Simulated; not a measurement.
# C_Ga in GaN (P6_3mc), charge 0, part 2 of 2

How does the lattice of GaN (P6_3mc) respond to C_Ga at charge 0, and which states lie at the filling edge? The model is a cell of 72 host atoms with 1 Ga taken out and 1 C put in.

Plane-wave PAW DFT, r2SCAN; relaxation and single points of a defect supercell.

So far: Starting point; Geometry, r2SCAN.

## Step 2: Geometry, r2SCAN (continued)

Level of this step: plane-wave PAW DFT, r2SCAN; relaxation of all atoms of a defect supercell; PAW set soft_1.

Relaxation path:

```
step  energy less that of the first step (eV)  largest force component (eV/Å)
   1                                   0.0000                          1.8828
   2                                  -1.6651                          1.0112
   3                                  -2.3560                          0.9158
   4                                  -2.9512                          1.6830
   5                                  -3.2104                          2.4433
   6                                  -3.6793                          1.0451
   7                                  -3.8235                          0.7008
   8                                  -3.8847                          0.0924
   9                                  -3.8854                          0.1285
  10                                  -3.8885                          0.0348
  11                                  -3.8889                          0.0031
```

The atoms that moved most (Å, from the sites as typed, ahead of the random displacement, the mean shift of all atoms taken out):

```
atom      dx      dy      dz  length
 C34  -0.370   0.214   0.163   0.458
 N40  -0.131   0.075  -0.331   0.364
 N11   0.200   0.248   0.165   0.359
 N43  -0.115  -0.297   0.164   0.358
 N35   0.183  -0.106  -0.063   0.221
Ga37  -0.041   0.024  -0.164   0.170
 Ga9   0.087   0.045   0.066   0.118
Ga41   0.004  -0.098   0.066   0.118
```

The largest force component ends at 0.0031 eV/Å, within the tolerance of 0.02 eV/Å. The energy fell by 3.89 eV, counted from the randomly displaced start.

Neighbours of C34 at the end:

| atom | distance (Å) |
| --- | --- |
| N40 | 1.485 |
| N43 | 1.494 |
| N11 | 1.494 |
| N35 | 2.624 |
| Ga42 | 2.821 |
| Ga10 | 2.822 |
| Ga13 | 2.916 |
| Ga45 | 2.916 |

Among the atoms that came to bonding distance: N11–C34 1.49 Å (from 1.95); N40–C34 1.49 Å (from 1.95); N43–C34 1.49 Å (from 1.95).

## Step 3: Levels and charges at this geometry

Defect states can disperse in a cell of this size, so the energy is taken again at a 2×2×2 shifted mesh, on the relaxed structure. This run also reports how far each state near the gap is spread, and the spin density at the nuclei.

The sampling is now a 2×2×2 shifted mesh.

Contents of q0_M1.point/input.yaml:

```yaml
crystal:
  checkpoint: "../q0_M1.relax.run"
  host: checkpoint
basis:
  ecutwfc: 500
  xc_grid: 2
hamiltonian:
  xc: r2scan
  pseudopotentials: { kind: paw, paw: { folder: soft_1 } }
kpoints:
  mp_grid: { grid: [2, 2, 2], shift: [0.5, 0.5, 0.5] }
magnetization:
  spin_polarized: true
  initial_magnetization: 1
  spin_locking: { lock_magnetization: hard }
scf:
  occupations: { method: fermi_dirac, width: 0.01 }
  max_iter: 100
output:
  forces: true
  eigenvalues: true
  charged_corrections:
    epsilon: [5.83, 5.83, 6.02]
    static_epsilon: [10.1, 10.1, 11.19]
    defect_position: [0.444444, 0.555556, 0.499553]
  eigenstates: { localisation: true }
  populations: true
  efg: {}
checkpoint:
  read: "../q0_M1.relax.run"
  write: "../q0_M1.point.run"
  compress: false
  write_wavefunctions: false
  write_every: 100000
```

On the command line:

```console
dft run input.yaml --threads 8 --pin off --max-ram 15073MiB --backend cpu --events-out ev --progress --plain --runs-dir out
```

Numbers of over 12 decimals in the logs are rounded to 6 here.

The log of the run:

```text
[...]
crystal.checkpoint: the structure is that of <dir>, a `relax` run, at its step 11: its result, under r2scan at a charge of 0 e; 72 atoms read, 0 with a starting moment; crystal.structure_sha256 for this input is
[...]
Crystal: 72 atoms, lattice volume = 818.845 Å³
Basis set: ecut = 500 eV, 20899 PW (Γ), exchange–correlation on 144×144×160 points (8 copies of the dense FFT grid, shifted against one another)
Bands: 392, of which v1, the nominal top of the filled ones, is band 320 counted from 1 (319 counted from 0)
Symmetry: 1 space group operations
[...]
k-points: 4 of 8 (time reversal used)
[...]
Stability of the state it starts from, as read at its close in the collinear treatment: not read, because the mixer in use, unlike msr1, does not test its closes by its own steps (another_mixer); its run was given moments
Starting moments: Σ|m| = 1 μB on 72 of 72 sites; this step starts from the density that it was given
[...]
SCF iter  10: F=-146805.293510 eV  HF=-146805.293510 eV  |F-HF|=8.64e-9  |Δ(HF+E_count)|=   3.17e-8  Δρ=1.30e-6 (↑1.30e-6 ↓1.21e-6)  dr2=2.53e-8  dr2_τ=1.90e-10  dr2_m=5.50e-10  M=1.000 μB ∫|m|=1.197 μB  ethr=1.47e-11  ⟨swp⟩=3.8  Hψ=8548  notcnv=0
SCF 1 converged in 10 iterations: F = -146805.293510 eV  dr2 = 2.53e-8
[...]
this state was not tested for a lower state beside it, because the mixer in use, unlike msr1, does not test its closes by its own steps (another_mixer; see scf.mixing.algorithm and scf.lower_state_search)
SCF converged after 10 iterations
Magnetization: 1.0000 μB (320.0000 up, 319.0000 down)
Absolute magnetization: 1.1932 μB (∫|ρ↑−ρ↓|, with the PAW one-centre terms)
[...]
Per-site moments (μB) at R_I (Å): [(-3.2482912940827826e-5, 0.801720), (0.00292564, 0.796866), (0.00416712, 0.796866), [... 69 left out ...]
Free energy (F): -146805.293510 eV
[...]
Internal energy: -146805.293510 eV  (E = F + TS)
E sigma→0 (E₀):  -146805.293510 eV
Fermi energy:    11.976294 (↑ 11.986623, ↓ 11.048787) eV
[...]
--- Forces (eV/Å), atoms counted from 1 ---
  atom   1  Ga    -0.01248270     0.00354563    -0.00782836
  atom   2  Ga     0.02920046    -0.00763660    -0.01151620
  [... 6 atoms left out ...]
  atom   9  Ga    -0.00556818    -0.00728418    -0.01400031
  [... 1 atom left out ...]
  atom  11  N      0.09287892     0.00059394     0.09539634
  [... 22 atoms left out ...]
  atom  34  C     -0.17089043     0.09496600    -0.02580939
  atom  35  N      0.07601990    -0.03779154    -0.00574741
  [... 1 atom left out ...]
  atom  37  Ga     0.00547130    -0.00676583     0.01870846
  [... 2 atoms left out ...]
  atom  40  N     -0.01537630     0.01471921    -0.14849086
  atom  41  Ga     0.00244041     0.00846783    -0.01009226
  [... 1 atom left out ...]
  atom  43  N      0.04080354    -0.07848279     0.10389425
  [... 22 atoms left out ...]
  atom  66  Ga     0.01826974    -0.02587515    -0.01592563
  [... 6 atoms left out ...]
  max |Σ_I F_I| component: 4.50e-3 eV/Å
--- PAW observables at the nuclei: V_zz in 10²¹ V/m², potentials from the cell's mean, atoms counted from 1 ---
  [... 2 lines on atoms farther from the defect left out ...]
  atom   2  Ga V_zz =    -5.811216   η = 0.8448   by run symmetry: allowed
            electrostatic potential = -4134.588905 V   contact ρ = 191346.028875 e/Å³   contact ρ_s (e/Å³): all electrons +0.525248, valence +0.515477
  [... 12 lines on atoms farther from the defect left out ...]
  atom   9  Ga V_zz =    +4.838651   η = 0.7479   by run symmetry: allowed
[...]
atom  11  N  V_zz =    +5.532359   η = 0.2314   by run symmetry: allowed
[...]
atom  34  C  V_zz =    -4.440172   η = 0.0229   by run symmetry: allowed
[...]
atom  35  N  V_zz =    -4.101571   η = 0.0958   by run symmetry: allowed
[...]
atom  37  Ga V_zz =    -5.923424   η = 0.5827   by run symmetry: allowed
[...]
atom  40  N  V_zz =    +5.539370   η = 0.2613   by run symmetry: allowed
[...]
atom  41  Ga V_zz =    +4.851422   η = 0.7435   by run symmetry: allowed
[...]
atom  43  N  V_zz =    +5.533714   η = 0.2297   by run symmetry: allowed
[...]
atom  66  Ga V_zz =    -5.809412   η = 0.8517   by run symmetry: allowed
[...]
--- Band table (eV; the first three rows and the last of 8) ---
[...]
[... further k-points left out ...]
--- Löwdin populations: 72 sites ---
  site symbol       q [e]    m [muB]
     0     Ga     12.1521     0.0000
     1     Ga     12.1501     0.0124
  [... 6 atoms left out ...]
     8     Ga     12.1582     0.0099
  [... 1 atom left out ...]
    10      N      5.5718    -0.0109
  [... 22 atoms left out ...]
    33      C      3.7383     0.7127
    34      N      5.8516     0.0386
  [... 1 atom left out ...]
    36     Ga     12.1614     0.0421
  [... 2 atoms left out ...]
    39      N      5.5687    -0.0305
    40     Ga     12.1582     0.0099
  [... 1 atom left out ...]
    42      N      5.5718    -0.0108
  [... 22 atoms left out ...]
    65     Ga     12.1500     0.0123
  [... 6 atoms left out ...]
  spilling = 0.001820 (of n_electrons = 639.000000)
```

Elapsed: 7.1 min, on 8 threads of Arm Neoverse N1, shared host; peak memory 11 GiB; 51 min of CPU time.

Under r2SCAN at a 2×2×2 shifted mesh the largest force component on this structure is 0.17 eV/Å, so it isn't at rest in these settings.

From eigenstates.tsv, first k-point; energies on the run's zero. The participation number counts the atoms that a state is spread over, of 72; bands count from 0.

```csv
spin,band,energy (eV),occupation,participation,largest share on,share
down,313,8.646,1.00,43.3,N8,0.04
down,314,8.685,1.00,40.7,N35,0.05
down,315,8.785,1.00,32.2,N35,0.08
down,316,8.884,1.00,40.0,N52,0.05
down,317,8.948,1.00,41.3,N35,0.06
down,318,9.753,1.00,3.0,N35,0.57
down,319,12.989,0.00,65.4,N51,0.03
down,320,13.370,0.00,14.6,C34,0.23
down,321,13.628,0.00,42.0,C34,0.08
down,322,13.965,0.00,59.7,C34,0.04
down,323,14.028,0.00,54.4,Ga41,0.04
up,314,8.670,1.00,40.5,N51,0.05
up,315,8.775,1.00,32.3,N35,0.08
up,316,8.869,1.00,39.0,N52,0.05
up,317,8.940,1.00,42.0,N35,0.05
up,318,9.653,1.00,3.5,N35,0.52
up,319,11.609,1.00,5.3,C34,0.41
up,320,12.953,0.00,63.1,Ga37,0.03
up,321,13.493,0.00,40.9,Ga9,0.05
up,322,13.885,0.00,60.9,Ga37,0.03
up,323,13.982,0.00,51.4,N11,0.04
up,324,14.137,0.00,64.3,Ga69,0.03
```

Under r2SCAN at the first k-point of a 2×2×2 shifted mesh, the highest filled state is spin up, spread over 5 of 72 atoms, and the lowest empty one, 1.34 eV above it, is spin up, spread over 63 of 72 atoms.

Valence electrons by atom (Löwdin), nearest atoms first, with the excess over far atoms of the same element, which can also hold differences between inequivalent host sites (the log counts sites from 0):

```csv
atom,distance from the centre (Å),electrons,excess
C34,0.45,3.738,-
N11,1.61,5.572,-0.245
N43,1.61,5.572,-0.245
N40,1.63,5.569,-0.248
N35,2.17,5.852,0.035
Ga37,3.02,12.161,0.009
Ga9,3.07,12.158,0.006
Ga41,3.07,12.158,0.006
```

The largest moments in the atoms' spheres: C34 0.34, N35 0.03, N40 -0.01, Ga37 0.01, N27 0.01, N59 0.01 μB.

Isotropic hyperfine couplings from the contact spin densities (Fermi contact term with core polarisation, no dipolar part), the largest:

| atom | isotope | distance from the centre (Å) | contact spin density (e/Å³) | A (MHz) |
| --- | --- | --- | --- | --- |
| Ga37 | 69Ga | 3.02 | 2.41 | 384.5 |
| C34 | 13C | 0.45 | 1.56 | 260.3 |
| Ga42 | 69Ga | 3.18 | 1.53 | 243.5 |
| Ga10 | 69Ga | 3.18 | 1.53 | 243.3 |
| Ga13 | 69Ga | 3.15 | 0.674 | 107.5 |
| Ga45 | 69Ga | 3.15 | 0.674 | 107.4 |
| Ga2 | 69Ga | 3.10 | 0.525 | 83.7 |
| Ga66 | 69Ga | 3.11 | 0.522 | 83.2 |
| Ga9 | 69Ga | 3.07 | 0.452 | 72.1 |
| Ga41 | 69Ga | 3.07 | 0.450 | 71.7 |

From the caveats of place-levels on the r2SCAN run of this state at a 2×2×2 shifted mesh, each cut to its opening words:

- charge 0 (1 μB): the far atoms show a dipole or second moment of the defect's charge, for which the correction takes or leaves out 0.052 eV: further moments aren't read, and [...]
- charge 0 (1 μB): its displacements don't fall off away from the defect: farther atoms stand 0.025 Å off the host's places
- charge 0 (1 μB): flagged: stability check not made

## Step 4: Results

```yaml
charge: 0
total_moment: 1.00 μB, locked in the input
energy_gained_in_the_first_finished_relaxation_of_this_state_as_set_up: 3.89 eV, from the randomly displaced start
largest_displacement_from_the_ideal_sites: 0.46 Å
neighbours_of_c34: N 1.49, N 1.49, N 1.49, N 2.62, Ga 2.82, Ga 2.82 Å
move_of_c34_off_its_site: 0.46 Å
highest_filled_state_at_the_first_k_point: spin up, spread over 5 of 72 atoms
lowest_empty_state_at_the_first_k_point: 1.34 eV above it, spin up, spread over 63 of 72 atoms
```

At charge 0 the cell relaxes by 3.89 eV from its start (a figure that depends in part on that start) in its first finished relaxation; after the last one (r2SCAN) atoms stand up to 0.46 Å from the ideal sites; at the first k-point the highest filled state is spread over 5 of 72 atoms and the lowest empty one lies 1.34 eV above it. place-levels (r2SCAN) holds charge 0 at 1 μB, and puts (+1/0) at 2.42 eV and (0/−1) at 3.77 eV above the valence top, with a gap of 2.35 eV. The energy fell by 3.889 eV from the randomly displaced start; against the sites as typed, C34 ends farthest off, by 0.46 Å, once the mean shift is taken out. Keep in mind: r2SCAN makes the gap too small and tends to spread out bound carriers; force components of up to 0.17 eV/Å remain in a run at the final settings.

[Logs are printed without paths, hosts, clocks, repeated set-up lines and the standing remarks that a program may print on its own settings, such as how far it seeks lower states.]

[Hosts, paths, dates, database ids (printed as entryN), source tags and the programs' standing remarks are cut or masked in the printed files.]

[A defect's name tells the site on which it was built; relaxed atoms can leave that site.]

[For some hosts the program warned that the k-mesh of the response run may be too coarse for force constants and the static dielectric constant; such warnings are not shown here.]
